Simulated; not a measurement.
# CaF2 (Fluorite): a many-body input that goes wrong, and its mend

What is wrong with this input for CaF2 (Fluorite)?

Main program and level: unnamed code; G0W0 on PBE, plane waves, PAW.

### Step 1. The starting structure

Symmetry: Fm-3m, No. 225, cubic system. Conventional cell: a = 5.462 Å, b = 5.462 Å, c = 5.462 Å, α = 90.00°, β = 90.00°, γ = 90.00°. Nearest to Ca lie 8 F at 2.37 Å. Nearest to F lie 4 Ca at 2.37 Å. Farther neighbours and most contacts between anions are not listed.

The cell and positions come from the Crystallography Open Database and are kept as given unless a step says otherwise. The default PAW set here is soft_2. Its files were made with PBE.

### Step 2. First try

File input.yaml:

```yaml
crystal:
  lattice:
    - [0.0, 2.731, 2.731]
    - [2.731, 0.0, 2.731]
    - [2.731, 2.731, 0.0]
  atoms:
    - { symbol: Ca, position: [0.0, 0.0, 0.0] }
    - { symbol: F, position: [0.25, 0.25, 0.25] }
    - { symbol: F, position: [0.75, 0.75, 0.75] }
kpoints:
  mp_grid: { grid: [4, 4, 4] }
hamiltonian:
  xc: pbe
scf:
  occupations: { method: fixed }
gw:
  n_empty_bands: 66
  ecut_chi: 10
  qp_bands: [v2, c2]
  qp_kpoints: band_edges
  screening: { model: contour_deformation }
```

The run is started by

```bash
$ dft run input.yaml --threads 3 --pin off --max-ram 92160MiB --backend cuda --events-out ev --progress --plain --runs-dir out --devices 1 --max-vram 13GiB  # rebuilt from the run's record
```

Numbers of over 12 decimals in the logs are rounded to 6 here.

The program printed:

```text
GPUs: using 1 of 1 available (devices: 1).
Engine: dft, x86_64-unknown-linux-gnu
Pseudopotentials: kind: paw
Pseudopotential: Ca, paw, valence charge 10, recommended cutoff 420 eV (normal), Ca.paw
Pseudopotential: F, paw, valence charge 7, recommended cutoff 420 eV (normal), F.paw
Functional definition: PBE
  parameter kappa = 0.804
  parameter beta = 0.066725
  exchange = pbe_x(kappa = kappa, mu = beta*pi^2/3)
  correlation = pbe_c(beta = beta)
device memory: the entry about to start is reckoned to put 0.8 GiB on a device that reports 70.7 GiB free (of which the cap on the GPU budget leaves the run 13.0 GiB)
GPU FFT provider: cuFFT
GPU libraries: cuBLAS 13.8.2, cuFFT 12.4.0, cuSOLVER 12.3.4
Crystal: 3 atoms, lattice volume = 40.738 Å³
Basis set: ecut = 420 eV, 821 PW (Γ)
Bands: 16, of which v1, the nominal top of the filled ones, is band 12 counted from 1 (11 counted from 0)
Symmetry: 48 space group operations
Space group: Fm-3m (ITA 225), of the structure as read, at distance tolerance 3.4e-5 Å
k-points: 8 of 64
Non-local potential: Ca, projectors of the file, l = 0: 3, l = 1: 2, l = 2: 2
Non-local potential: F, projectors of the file, l = 0: 2, l = 1: 2, l = 2: 1
PAW form: soft (Blöchl's): semilocal exchange-correlation on the pseudo side does not see the compensation charge
PAW one-centre angular grid: Ca, 110 points (default); XC on 64 Gauss nodes
PAW one-centre angular grid: F, 110 points (default); XC on 64 Gauss nodes
Initial density: superposition of atomic densities (neutral atoms: chi_scale 0, normalization atom), corrected by the library's trained network
Initial wavefunctions: pseudopotential atomic-orbital guess
GPU buffer pool allocated for 19683 grid points (all kernels)
GPU transforms: local potential and band sums: pruned to the plane-wave sphere, on 25×25×25
Functional: x = pbe(κ = 0.804, μ = 0.219515), c = pbe(β = 0.066725)
SCF iter   1: F=—  HF=-3439.803979 eV  |F-HF|=—  |Δ(HF+E_count)|=         —  Δρ=1.08e-3  dr2=3.18e-4  ethr=1.77e-3  ⟨swp⟩=4.2  Hψ=636  notcnv=0  defer=9
preconditioner: auto → none  [insulator: Δε(μ)=7.307 eV  Ē_g=18.426 eV  n_scr=14 (ndim 8)  ℏωp=27.3 eV  f_vac=0.118  ε∞_Penn≈3.2]
SCF iter   2: F=—  HF=-3439.804248 eV  |F-HF|=—  |Δ(HF+E_count)|=   2.68e-4  Δρ=1.42e-3  dr2=5.93e-4  ethr=1.32e-6  ⟨swp⟩=2.2  Hψ=308  notcnv=0  defer=14
SCF iter   3: F=—  HF=-3439.804125 eV  |F-HF|=—  |Δ(HF+E_count)|=   1.23e-4  Δρ=4.81e-4  dr2=7.72e-5  ethr=1.32e-6  ⟨swp⟩=2.0  Hψ=190  notcnv=0  defer=13
SCF iter   4: F=—  HF=-3439.804153 eV  |F-HF|=—  |Δ(HF+E_count)|=   2.76e-5  Δρ=9.76e-5  dr2=2.86e-6  ethr=3.22e-7  ⟨swp⟩=2.0  Hψ=186  notcnv=0  defer=11
iter 5 did not close the SCF: its close was put off for the readings that it lacked (scf_convergence_deferred on its scf_iter line)
SCF iter   5: F=-3439.804156 eV  HF=-3439.804156 eV  |F-HF|=3.88e-8  |Δ(HF+E_count)|=   3.65e-6  Δρ=1.54e-5  dr2=5.82e-8  ethr=1.19e-8  ⟨swp⟩=2.4  Hψ=195  notcnv=0  defer=15
SCF iter   6: F=-3439.804156 eV  HF=-3439.804156 eV  |F-HF|=4.98e-10  |Δ(HF+E_count)|=   6.17e-9  Δρ=2.59e-6  dr2=2.08e-9  ethr=2.42e-10  ⟨swp⟩=3.4  Hψ=586  notcnv=0
SCF 1 converged in 6 iterations: F = -3439.804156 eV  dr2 = 2.08e-9
[...]
device memory: the entry about to start is reckoned to put 1.1 GiB on a device that reports 71.4 GiB free (of which the cap on the GPU budget leaves the run 13.0 GiB)
NSCF: frozen V_eff on 8 k-points
[...]
device memory: the entry about to start is reckoned to put 1.3 GiB on a device that reports 73.7 GiB free (of which the cap on the GPU budget leaves the run 13.0 GiB)
NSCF: frozen V_eff on 8 k-points
G₀W₀ screening: q 1/8
[... further progress lines ...]
device memory: the entry about to start is reckoned to put 0.3 GiB on a device that reports 75.7 GiB free (of which the cap on the GPU budget leaves the run 13.0 GiB)
NSCF: frozen V_eff on 1 k-points
SCF converged after 6 iterations
Free energy (F): -3439.804156 eV
Harris-Foulkes:  -3439.804156 eV  (|F-HF|=4.98e-10)
Internal energy: -3439.804156 eV  (E = F + TS)
E sigma→0 (E₀):  -3439.804156 eV
Fermi energy:    3.326400 eV
--- Per-component energies (eV) ---
  E_band       = -186.470067
  E_kinetic    = 694.005417
  E_local      = -1788.710948  (includes V_loc(G=0)·N_el)
  E_nonlocal   = 210.152995
  E_hartree    = 636.789578
  E_xc         = -299.056800
  E_vxc        = -378.623382  (∫ρ·V_xc dr)
  E_paw        = -1259.598143  (= ΣΔE_a)
  E_vpaw       = -196.876274  (= ΣTr[D̂ρ^β])
  E_aug_tail   = 0.004108  (compensation charges beyond the density's cutoff)
  E_ewald      = -1633.390363
  E_smearing   = -0.000000  (= −TS)
  E_closure    = 0.000000  (closes the sum)
  Σ components = -3439.804156   (vs F -3439.804156, Δ=0.00e0)
--- Band table (eV; the first three rows and the last of 8) ---
  k-point 0: bands = [... 8 lower, 1.2228, 3.0718, 3.0718, 3.0718, 10.6274, 12.4977, 12.4977, 14.5525]
  k-point 1: bands = [... 8 lower, 1.6498, 2.5139, 2.8182, 2.8182, 11.9290, 12.6073, 12.6073, 14.1687]
  k-point 2: bands = [... 8 lower, 2.0416, 2.0900, 2.4914, 2.4914, 12.7124, 12.7124, 13.0781, 14.0692]
  k-point 7: bands = [... 8 lower, 2.2864, 2.2864, 3.0492, 3.2363, 11.7759, 13.0749, 13.2631, 13.2631]
--- G₀W₀: contour deformation, 5 samples at zero and on the imaginary axis and 1 off it, 64 q-points, 66 empty bands' worth ---
  eigenvalues of the whole cell's RPA ε∞ on this k-mesh (on a slab, of 1 + 4πα/V) = 2.3566, 2.3566, 2.3566; static W/v taken at q = 0 is 0.424348
  bands read: the sum over 78 bands ends inside a degenerate multiplet in 2 slots, whose members it reads at an even weight; the widest, k=0: bands 77 to 79 (counted from 1) at 2/3 each
  gw.qp_kpoints: band_edges: 8 of 8 stored k-points solved, in 1 pass; an edge of the gap read off the rows below is read off those points alone
  `?` marks the rows in doubt; gw_qp.tsv's column doubts and the gw_qp event give each row's grounds
    ik  band        ε_KS         Σx   Σc(E_QP)       V_xc       Z   E_QP_lin       E_QP  E_QP is
     0    11      3.0718   -31.6666     3.6886   -23.9149  0.8811    -1.1323    -0.9912  root ?
     0    12      3.0718   -31.6666     3.6886   -23.9149  0.8811    -1.1323    -0.9912  root ?
     0    13     10.6274    -5.9702    -3.0111   -10.2757  0.8954    11.9302    11.9218  root
     0    14     12.4977    -7.9353    -3.7017   -15.6105  0.8836    16.6050    16.4711  root ?
     1    11      2.8182   -31.2427     3.7181   -23.4784  0.8798    -1.3720    -1.2280  root ?
     1    12      2.8182   -31.2427     3.7181   -23.4784  0.8798    -1.3720    -1.2280  root ?
     1    13     11.9290    -6.9679    -3.1014   -11.5316  0.8917    13.4032    13.3914  root
     1    14     12.6073    -8.2603    -3.7227   -15.9083  0.8824    16.6659    16.5326  root ?
     2    11      2.4914   -31.0300     3.7882   -23.1668  0.8781    -1.7360    -1.5835  root ?
     2    12      2.4914   -31.0300     3.7882   -23.1668  0.8781    -1.7360    -1.5835  root ?
     2    13     12.7124    -8.3910    -3.7611   -16.0776  0.8812    16.7747    16.6380  root ?
     2    14     12.7124    -8.3910    -3.7611   -16.0776  0.8812    16.7747    16.6380  root ?
     3    11      3.0728   -31.7013     3.6917   -23.9634  0.8810    -1.1136    -0.9735  root ?
     3    12      3.0728   -31.7013     3.6917   -23.9634  0.8810    -1.1136    -0.9735  root ?
     3    13     11.9429    -8.2613    -3.3504   -14.1081  0.8865    14.4818    14.4393  root
     3    14     12.8142    -6.8853    -3.3306   -12.6462  0.8882    15.2837    15.2444  root
     4    11      2.8415   -31.2632     3.7164   -23.5047  0.8798    -1.3441    -1.2006  root ?
     4    12      2.9226   -31.3856     3.7067   -23.6526  0.8800    -1.2449    -1.1035  root ?
     4    13     11.8833    -8.0641    -3.4458   -14.3573  0.8857    14.7888    14.7306  root
[...]
5    13     12.0989    -7.5056    -3.4370   -13.7879  0.8864    15.0013    14.9441  root
[...]
6    12      3.3264   -32.0905     3.6647   -24.3578  0.8823    -0.8796    -0.7417  root ?
     6    13     11.4531    -8.0182    -3.3720   -14.0188  0.8872    14.1285    14.0816  root
     6    14     12.8490    -9.2746    -3.6136   -16.9886  0.8863    17.0844    16.9494  root ?
     7    11      3.0492   -31.4922     3.6859   -23.8175  0.8803    -1.0767    -0.9397  root ?
     7    12      3.2363   -31.9515     3.6719   -24.2035  0.8819    -0.9795    -0.8399  root ?
     7    13     11.7759    -8.2465    -3.4243   -14.4034  0.8858    14.5613    14.5085  root
     7    14     13.0749    -8.5497    -3.8870   -16.5745  0.8786    17.3777    17.2127  root ?
```

Elapsed: 9.8 s, on 1 × NVIDIA H100 80GB HBM3 (shared by 6 runs) with 3 threads of AMD EPYC 7R13 (Zen 3), shared host; peak memory 0.99 GiB; 3.6 s of CPU time.

Reading the cycles: dr2 is the Hartree energy of the density residual (eV), the measure of convergence; HF is the Harris–Foulkes estimate of the energy, which meets the free energy F at convergence.

**Diagnosis.**

The run ended normally, though the input holds a fault or crude settings.

The fault: screening cutoff of 10 eV. Nearly all local fields and short-range correlation are left out.

It printed a gap of 12.66 eV, which is an artefact of the settings.

### Step 3. A better input

G0W0 replaces the xc potential by the self-energy, built once from these orbitals. Only a window of levels is corrected, while the sums run over the empty bands that the input names.

input.yaml, as its differences from that of step 2:

```diff
@@ -10,3 +10,3 @@
 kpoints:
-  mp_grid: { grid: [4, 4, 4] }
+  mp_grid: { grid: [6, 6, 6] }
 hamiltonian:
@@ -16,4 +16,4 @@
 gw:
-  n_empty_bands: 66
-  ecut_chi: 10
+  n_empty_bands: 121
+  ecut_chi: 120
   qp_bands: [v2, c2]
```

The program printed:

```text
GPUs: using 1 of 1 available (devices: 1).
[...]
GPU FFT provider: cuFFT
GPU libraries: cuBLAS 13.8.2, cuFFT 12.4.0, cuSOLVER 12.3.4
Crystal: 3 atoms, lattice volume = 40.738 Å³
Basis set: ecut = 420 eV, 821 PW (Γ)
Bands: 16, of which v1, the nominal top of the filled ones, is band 12 counted from 1 (11 counted from 0)
[... 1 set-up line as in the run before ...]
[...]
k-points: 16 of 216
[...]
GPU buffer pool allocated for 19683 grid points (all kernels)
[...]
SCF iter   1: F=—  HF=-3439.803417 eV  |F-HF|=—  |Δ(HF+E_count)|=         —  Δρ=6.22e-4  dr2=6.34e-5  ethr=1.77e-3  ⟨swp⟩=4.1  Hψ=1297  notcnv=0  defer=16
[...]
SCF iter   7: F=-3439.803808 eV  HF=-3439.803808 eV  |F-HF|=4.22e-9  |Δ(HF+E_count)|=   7.19e-8  Δρ=3.60e-6  dr2=4.80e-9  ethr=4.17e-10  ⟨swp⟩=5.6  Hψ=1138  notcnv=0
SCF 1 converged in 7 iterations: F = -3439.803808 eV  dr2 = 4.80e-9
[...]
0    12      3.0716   -31.6496     5.6042   -23.9150  0.7943     0.8932     0.9412  root
     0    13     10.6274    -5.9944    -3.3259   -10.2757  0.8844    11.5872    11.5828  root
     0    14     12.4977    -7.9427    -4.6269   -15.6105  0.8543    15.6195    15.5386  root
     1    11      2.9485   -31.4241     5.5896   -23.6868  0.7941     0.7513     0.8008  root
     1    12      2.9485   -31.4241     5.5896   -23.6868  0.7941     0.7513     0.8008  root
     1    13     11.3001    -6.6369    -3.2751   -10.9641  0.8798    12.3579    12.3523  root
     1    14     12.5530    -8.1272    -4.6067   -15.7743  0.8531    15.6750    15.5934  root
[...]
9    14     13.1554    -8.4143    -4.9138   -16.6111  0.8464    16.5470    16.4384  root ?
[...]
15    11      3.0223   -31.4522     5.5709   -23.7771  0.7938     0.8708     0.9181  root
    15    12      3.2647   -31.9754     5.6344   -24.2495  0.7943     1.1277     1.1731  root
    15    13     11.6804    -8.1849    -3.7909   -14.2938  0.8599    14.0367    13.9983  root
    15    14     13.0270    -9.2803    -4.5987   -17.0070  0.8536    16.2370    16.1550  root
[key lines of the parts left out:]
SCF converged after 7 iterations
Free energy (F): -3439.803808 eV
Fermi energy:    3.326241 eV
```

Wall time 8.6 s (1 × NVIDIA H100 80GB HBM3 (shared by 6 runs) with 3 threads); peak memory 1.1 GiB; 11 s of CPU time.

Numbers from this step:

```yaml
bands_summed: 133
rpa_eps_infinity_on_this_mesh_eigenvalues: 2.193, 2.193, 2.193
plane_waves_in_the_screening_matrix: 113
q_points_in_the_mesh: 216
g0w0_gap_on_the_mesh: 10.34 eV
k_of_the_valence_top: 0, -0.5, -0.5
k_of_the_conduction_bottom: 0, 0, 0
starting_gap_on_the_mesh: 7.301 eV
z_at_the_valence_top: 0.7944
z_at_the_conduction_bottom: 0.8844
least_direct_g0w0_gap_on_the_computed_points: 10.64 eV
```

The gap on the mesh goes from 7.30 eV to 10.34 eV, a correction of +3.04 eV. Between the two edge states, bare exchange in place of the xc potential would open the gap by 12.00 eV, and correlation takes back 8.96 eV.

### Step 4. Outcome

```yaml
first_try: converged after 9.8 s
better_run: G0W0 gap on the mesh 10.34 eV (6×6×6 mesh, 121 empty bands, screening to 120 eV)
```

**Reading.** The second run differs in: mesh, empty bands and screening cutoff (eV). Bands and cutoff are finite, so the gap is not at the basis limit. The miss can reach some tenths of an eV and take either sign; the mesh is an error of its own.

[Paths, hosts, dates, memory and timing lines, banners, echoed tables and standing remarks are left out of the program output.]

[Logs are printed without paths, hosts, clocks, repeated set-up lines and the standing remarks that a program may print on its own settings, such as how far it seeks lower states.]

[Runs of the session that timed out or met a known fault of the program may be left out.]

[Cells called generated may have been cut or substituted from an entry of the Crystallography Open Database or the Materials Project.]

[Hosts, paths, dates, database ids (printed as entryN), source tags and the programs' standing remarks are cut or masked in the printed files.]
